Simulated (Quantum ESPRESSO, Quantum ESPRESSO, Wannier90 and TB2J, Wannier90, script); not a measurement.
## TB2J couplings of NiI2 against self-consistent energies

How well do couplings taken about one state of NiI2 predict the energy of another order?

Main program and level: Quantum ESPRESSO, Wannier90 and TB2J; PBE, plane waves, collinear spins.

The database entry behind the starting cell differs from later determinations by our own check (an axis about 0.9 % short against later determinations), so it need not match the best structure at ambient conditions.

## Step 1: Starting point

Symmetry: R-3m, No. 166, trigonal system. The conventional cell has a = 3.892 Å, b = 3.892 Å, c = 19.634 Å, α = 90.00°, β = 90.00°, γ = 120.00°. Nearest to Ni lie 6 I at 2.78 Å. Nearest to I lie 3 Ni at 2.78 Å. Farther neighbours and most contacts between anions are not listed.

The cell is taken from the Crystallography Open Database. 

## Step 2: Collinear state

Isotropic couplings come from the two spin channels of a collinear state, so this run has no spin–orbit coupling. It also sets the energy scale for the windows.

Starting order: parallel moments.

The input, scf.in:

```
&control
  calculation = 'scf', prefix = 'w', outdir = './tmp', pseudo_dir = './pseudo'
/
&system
  ibrav = 0, nat = 3, ntyp = 2
  ecutwfc = 83
  occupations = 'smearing', smearing = 'fd', degauss = 0.003675
  nbnd = 21
  nspin = 2
  starting_magnetization(1) = 0.167
/
&electrons
  conv_thr = 1e-09, mixing_beta = 0.4, mixing_mode = 'plain', electron_maxstep = 100
/
CELL_PARAMETERS angstrom
 1.94600000 1.12352362 6.54466667
 -1.94600000 1.12352362 6.54466667
 0.00000000 -2.24704725 6.54466667
ATOMIC_SPECIES
 Ni 1.0 Ni.upf
 I 1.0 I.upf
ATOMIC_POSITIONS crystal
 Ni 0.00000000 0.00000000 0.00000000
 I 0.25000000 0.25000000 0.25000000
 I 0.75000000 0.75000000 0.75000000
K_POINTS automatic
 6 6 6 0 0 0
```

On the command line:

```bash
$ OMP_NUM_THREADS=1 mpirun -n 4 pw.x -nk 4 -in scf.in > scf.out
```

The log of the run:

```text
[excerpt: banner, timings and solver notes left out]
Program PWSCF v.7.5 starts
     bravais-lattice index     =            0
     lattice parameter (alat)  =      13.0763  a.u.
     unit-cell volume          =     579.3759 (a.u.)^3
     number of atoms/cell      =            3
     number of atomic types    =            2
     number of electrons       =        32.00
     number of Kohn-Sham states=           21
     kinetic-energy cutoff     =      83.0000  Ry
     charge density cutoff     =     332.0000  Ry
     scf convergence threshold =      1.0E-09
     mixing beta               =       0.4000
     number of iterations used =            8  plain     mixing
     Exchange-correlation= PBE
                           (   1   4   3   4   0   0   0)
     celldm(1)=  13.076288  celldm(2)=   0.000000  celldm(3)=   0.000000
     celldm(4)=   0.000000  celldm(5)=   0.000000  celldm(6)=   0.000000
     crystal axes: (cart. coord. in units of alat)
               a(1) = (   0.281227   0.162367   0.945806 )
               a(2) = (  -0.281227   0.162367   0.945806 )
               a(3) = (   0.000000  -0.324733   0.945806 )
     reciprocal axes: (cart. coord. in units 2 pi/alat)
               b(1) = (  1.777922  1.026484  0.352433 )
               b(2) = ( -1.777922  1.026484  0.352433 )
               b(3) = (  0.000000 -2.052968  0.352433 )
     PseudoPot. # 1 for Ni read from file:
     ./pseudo/Ni.upf
     Pseudo is Norm-conserving + core correction, Zval = 18.0
     Generated using ONCVPSP code by D. R. Hamann
     PseudoPot. # 2 for I  read from file:
     ./pseudo/I.upf
     Pseudo is Norm-conserving + core correction, Zval =  7.0
     Generated using ONCVPSP code by D. R. Hamann
     atomic species   valence    mass     pseudopotential
     Ni               18.00     1.00000     Ni( 1.00)
     I                 7.00     1.00000     I ( 1.00)
     Starting magnetic structure
     atomic species   magnetization
     Ni              0.167
     I               0.000
     12 Sym. Ops., with inversion, found
   Cartesian axes
     site n.     atom                  positions (alat units)
         1        Ni     tau(   1) = (   0.0000000   0.0000000   0.0000000  )
         2        I      tau(   2) = (   0.0000000  -0.0000000   0.7093543  )
         3        I      tau(   3) = (  -0.0000000  -0.0000000   2.1280628  )
[... cut ...]
          k = 0.0000 1.7108 0.0587 (  7418 PWs)   bands (ev):
   -96.0001 -56.3397 -56.2977 -56.2976  -6.4300  -6.0322   2.5281   3.6440
     4.3295   4.5051   4.9031   5.0914   5.3632   5.9387   5.9939   6.9634
     7.5466  11.4294  12.5792  13.4847  13.8983
          k = 0.0000 1.3686 0.1175 (  7395 PWs)   bands (ev):
   -96.0001 -56.3396 -56.2976 -56.2976  -5.9359  -5.7721   1.9907   2.7258
     3.9174   4.4781   4.6639   4.6990   5.2452   5.6883   5.7872   6.9168
     7.4498   9.8522  12.1609  12.4153  13.2564
          k = 1.4816 0.8554-0.2350 (  7420 PWs)   bands (ev):
   -96.0001 -56.3397 -56.2977 -56.2977  -6.3915  -6.0772   2.6832   3.4585
     4.4843   4.5075   4.7153   5.1199   5.3756   5.9183   5.9509   7.0477
     7.5809  11.3939  12.6052  13.3292  13.9165
          k = 1.4816 0.5132-0.1762 (  7404 PWs)   bands (ev):
   -96.0001 -56.3396 -56.2977 -56.2976  -6.0546  -5.8593   2.4386   2.8521
     4.0392   4.3185   4.3684   4.8942   5.3983   5.7124   5.8366   6.9931
     7.1836  10.7325  12.1814  13.3227  13.5200
          k =-0.0000 0.0000-0.5286 (  7422 PWs)   bands (ev):
   -96.0001 -56.3397 -56.2976 -56.2976  -6.5630  -6.2448   2.6997   3.8863
     4.4833   4.4833   5.3919   5.3919   5.4685   6.0081   6.0081   7.6609
     7.6609  11.5717  11.7559  13.4911  13.4911
     the Fermi energy is     6.6768 ev
!    total energy              =    -387.34386040 Ry
     estimated scf accuracy    <          2.3E-10 Ry
     smearing contrib. (-TS)   =      -0.00037227 Ry
     internal energy E=F+TS    =    -387.34348812 Ry
     The total energy is F=E-TS. E is the sum of the following terms:
     one-electron contribution =    -349.44313697 Ry
     hartree contribution      =     185.83791930 Ry
     xc contribution           =     -58.75820431 Ry
     ewald contribution        =    -164.98006614 Ry
     total magnetization       =     1.97 Bohr mag/cell
     absolute magnetization    =     2.04 Bohr mag/cell
     convergence has been achieved in  14 iterations
     XML data file, charge density, pseudopotentials, collected wavefunctions
     Called by init_run:
     Called by electrons:
     Called by c_bands:
     Called by *egterg:
     Called by h_psi:
                                        0.00s GPU  (     871 calls)
     General routines
     Parallel routines
=------------------------------------------------------------------------------=
   JOB DONE.
=------------------------------------------------------------------------------=
=------------------------------------------------------------------------------=
   JOB DONE.
=------------------------------------------------------------------------------=
```

Wall time 1.8 min (4 MPI ranks of Intel Xeon Platinum 8488C (Sapphire Rapids), shared host).

Numbers from this step:

- Fermi energy: 6.677 eV
- magnetization: 1.97 μB
- absolute magnetization: 2.04 μB

Spin moment in the sphere by atom:

```tsv
atom	spin moment in the sphere (μB)
Ni1	1.28
I2	0.23
I3	0.23
```

The run ends ferromagnetic, in the typed pattern.

## Step 3: States on the Wannier mesh

This interface needs every point of a uniform mesh, without symmetry, and many empty states for the outer window.

The input, nscf.in:

```
&control
  calculation = 'nscf', prefix = 'w', outdir = './tmp', pseudo_dir = './pseudo', verbosity = 'low'
/
&system
  ibrav = 0, nat = 3, ntyp = 2
  ecutwfc = 83
  occupations = 'smearing', smearing = 'fd', degauss = 0.003675
  nbnd = 27
  nspin = 2
  starting_magnetization(1) = 0.167
  nosym = .true., noinv = .true.
/
&electrons
  conv_thr = 1e-09, mixing_beta = 0.4, mixing_mode = 'plain', electron_maxstep = 100, diago_full_acc = .true.
/
CELL_PARAMETERS angstrom
 1.94600000 1.12352362 6.54466667
 -1.94600000 1.12352362 6.54466667
 0.00000000 -2.24704725 6.54466667
ATOMIC_SPECIES
 Ni 1.0 Ni.upf
 I 1.0 I.upf
ATOMIC_POSITIONS crystal
 Ni 0.00000000 0.00000000 0.00000000
 I 0.25000000 0.25000000 0.25000000
 I 0.75000000 0.75000000 0.75000000
K_POINTS crystal
64
 0.0000000000 0.0000000000 0.0000000000 0.01562500
 0.0000000000 0.0000000000 0.2500000000 0.01562500
 0.0000000000 0.0000000000 0.5000000000 0.01562500
 ... (the rest of the uniform mesh)
```

On the command line:

```bash
$ OMP_NUM_THREADS=1 mpirun -n 4 pw.x -nk 4 -in nscf.in > nscf.out
```

The log of the run:

```text
[excerpt: banner, timings and solver notes left out]
[banner, memory and clock lines left out]
     bravais-lattice index     =            0
     lattice parameter (alat)  =      13.0763  a.u.
     unit-cell volume          =     579.3759 (a.u.)^3
     number of atoms/cell      =            3
     number of atomic types    =            2
     number of electrons       =        32.00
     number of Kohn-Sham states=           27
     kinetic-energy cutoff     =      83.0000  Ry
     charge density cutoff     =     332.0000  Ry
[...]
new r_m :   0.1657 (alat units)  2.1667 (a.u.) for type    2
     The potential is recalculated from file :
     ./tmp/w.save/charge-density
     Starting wfcs are   18 randomized atomic wfcs +    9 random wfcs
     Band Structure Calculation
     End of band structure calculation
     Number of k-points >= 100: set verbosity='high' to print the bands.
     the Fermi energy is     6.6326 ev
     (compare with:     6.6768 eV, computed in scf)
     XML data file, pseudopotentials, collected wavefunctions
                                        0.00s GPU  (    1473 calls)
                                        0.00s GPU  (    1473 calls)
```

The job ended after 2.5 min (4 MPI ranks).

## Step 4: The interface to Wannier90, spin up

Overlaps and projections are written for Wannier90; the same call with spin_component = 'down' serves the other channel.

The input, pw2wan.in:

```
&inputpp
  outdir = './tmp', prefix = 'w', seedname = 'w_up'
  write_mmn = .true., write_amn = .true., spin_component = 'up'
/
```

On the command line:

```bash
$ OMP_NUM_THREADS=1 mpirun -n 4 pw2wannier90.x -in pw2wan.in > pw2wannier90_up.out
```

The log of the run:

```text
[excerpt: banner, timings and solver notes left out]
[banner, memory and clock lines left out]
     Reading nscf_save data
     ./tmp/w.save/
     IMPORTANT: XC functional enforced from input :
     Exchange-correlation= PBE
                           (   1   4   3   4   0   0   0)
     Any further DFT definition will be discarded
     Please, verify this is what you really want
     Reading collected, re-writing distributed wavefunctions
      Spin CASE ( up )
  Wannier mode is: standalone
  -----------------
  *** Reading nnkp
  -----------------
[...]
[... cut ...]
    0.000000   -0.000000    2.128063  1  2  1    1.000000
    0.000000   -0.000000    2.128063  1  3  1    1.000000
  Reading data about k-point neighbours
  All neighbours are found
  Opening pp-files
  *** Compute  A projections
  Number of local k points =      128
  AMN calculated
  ---------------
  *** Compute  M
  ---------------
  Number of local k points =      128
  MMN calculated
  *** Orbital terms are not computed
  *** SHC terms are not computed
  ----------------
  *** Write bands
  ----------------
  *** Plot info is not printed
  *** Parity info is not printed
  ------------
  *** Stop pp
  ------------
     Internal routines:
     Internal routines:
```

Wall time 20 s (4 MPI ranks); 78 s of CPU time.

## Step 5: Another try

This run tests a mistake that is easy to make.

The input, w_up.win:

```
num_wann = 14
num_bands = 23
exclude_bands = 1-4
dis_win_max = 17.12
dis_froz_max = 13.05
dis_num_iter = 200
dis_conv_tol = 1e-7
dis_mix_ratio = 0.8
num_iter = 0
conv_tol = 1e-6
conv_window = 4
num_print_cycles = 50
guiding_centres = true
write_hr = true
write_xyz = true
begin projections
f=0.000000,0.000000,0.000000:s;d
f=0.250000,0.250000,0.250000:s;p
f=0.750000,0.750000,0.750000:s;p
end projections
begin unit_cell_cart
ang
 1.94600000 1.12352362 6.54466667
 -1.94600000 1.12352362 6.54466667
 0.00000000 -2.24704725 6.54466667
end unit_cell_cart
begin atoms_frac
Ni 0.00000000 0.00000000 0.00000000
I 0.25000000 0.25000000 0.25000000
I 0.75000000 0.75000000 0.75000000
end atoms_frac
mp_grid = 4 4 4
begin kpoints
 0.0000000000 0.0000000000 0.0000000000
 0.0000000000 0.0000000000 0.2500000000
 0.0000000000 0.0000000000 0.5000000000
 ... (the rest of the uniform mesh)
end kpoints
```

On the command line:

```bash
$ OMP_NUM_THREADS=1 wannier90.x w_up > wannier90_bad.out
```

The log of the run:

```text
[excerpt: banners, tables of k-points and intermediate centres left out]
                                    SYSTEM
                                    ------
                              Lattice Vectors (Ang)
                    a_1     1.946000   1.123524   6.544667
                    a_2    -1.946000   1.123524   6.544667
                    a_3     0.000000  -2.247047   6.544667
                   Unit Cell Volume:      85.85465  (Ang^3)
                        Reciprocal-Space Vectors (Ang^-1)
                    b_1     1.614385   0.932065   0.320016
[...]
|                   Outer:   -7.07138  to   17.12000  (eV)                   |
 |                   Inner:   -7.07138  to   13.05000  (eV)                   |
 +----------------------------------------------------------------------------+
 ERROR AT K-POINT    1 THERE ARE 15 BANDS INSIDE THE INNER WINDOW AND ONLY14 TARGET BANDS
BANDS: (eV)  -7.07138   -6.09145    1.25854    3.07306    3.07306    4.45938    4.45938    4.61589    5.79226    5.97356
   5.97356    6.48930    6.48930   10.12030   11.14761   13.05177   13.05177   14.79682   15.22732   15.22732
  15.75105
 Exiting.......
 dis_windows: More states in the frozen window than target WFs
 (rank: 0)
```

The run ended with an error.

The program's message: “dis_windows: More states in the frozen window than target WFs”

The fault put into the input: more frozen states than functions.

Every frozen state needs a function of its own, and at some k-point this window holds more states than there are functions. The top of the frozen window has to come down.

## Step 6: Wannier90, spin up

The subspace is chosen for smoothness across the zone with the frozen states kept; with no localisation steps the functions are the projections of the trial orbitals on that subspace.

Changes to w_up.win since step 5:

```diff
@@ -4,3 +4,3 @@
 dis_win_max = 17.12
-dis_froz_max = 13.05
+dis_froz_max = 9.68
 dis_num_iter = 200
```

On the command line:

```bash
$ OMP_NUM_THREADS=1 mpirun -n 4 wannier90.x w_up > wannier90_up.out
```

The log of the run:

```text
[excerpt: banners, tables of k-points and intermediate centres left out]
                                    SYSTEM
                                    ------
                              Lattice Vectors (Ang)
                    a_1     1.946000   1.123524   6.544667
                    a_2    -1.946000   1.123524   6.544667
                    a_3     0.000000  -2.247047   6.544667
                   Unit Cell Volume:      85.85465  (Ang^3)
                        Reciprocal-Space Vectors (Ang^-1)
                    b_1     1.614385   0.932065   0.320016
[...]
 All done: wannier90 exiting
```

Read from the output:

```yaml
gauge_invariant_spread: 15.21 Å²
diagonal_spread: 0.01263 Å²
off_diagonal_spread: 5.875 Å²
total_spread: 21.10 Å²
```

Interpolated by postw90 (geninterp) along a path through the zone, the model misses the run's bands near the Fermi energy by 38 meV r.m.s. (139 meV at most).

## Step 7: Wannier90, spin down

w_dn.win is the same file as w_up.win; the overlaps are those of the other spin channel.

On the command line:

```bash
$ OMP_NUM_THREADS=1 mpirun -n 4 wannier90.x w_dn > wannier90_dn.out
```

The log of the run:

```text
[excerpt: banners, tables of k-points and intermediate centres left out]
                                    SYSTEM
                                    ------
                              Lattice Vectors (Ang)
                    a_1     1.946000   1.123524   6.544667
                    a_2    -1.946000   1.123524   6.544667
                    a_3     0.000000  -2.247047   6.544667
                   Unit Cell Volume:      85.85465  (Ang^3)
                        Reciprocal-Space Vectors (Ang^-1)
                    b_1     1.614385   0.932065   0.320016
[...]
 All done: wannier90 exiting
```

This step gave:

- gauge-invariant spread: 15.72 Å²
- diagonal spread: 0.01464 Å²
- off-diagonal spread: 5.926 Å²
- total spread: 21.66 Å²

Interpolated by postw90 (geninterp) along a path through the zone, the model misses the run's bands near the Fermi energy by 20 meV r.m.s. (104 meV at most).

[end of part 1 of 2]

[Logs and program files are shortened in this print: banners, set-up blocks, solver, clock and traceback lines can be left out without a mark of their own.]

[Logs are printed without paths, hosts, clocks, repeated set-up lines and the standing remarks that a program may print on its own settings, such as how far it seeks lower states.]

[Hosts, paths, dates, database ids (printed as entryN), source tags and the programs' standing remarks are cut or masked in the printed files.]

[Where a cell is said to come from a database of computed structures, the database is the Materials Project.]

[Lattice constants of own cells that a recipe calls measured were typed without a cited source.]
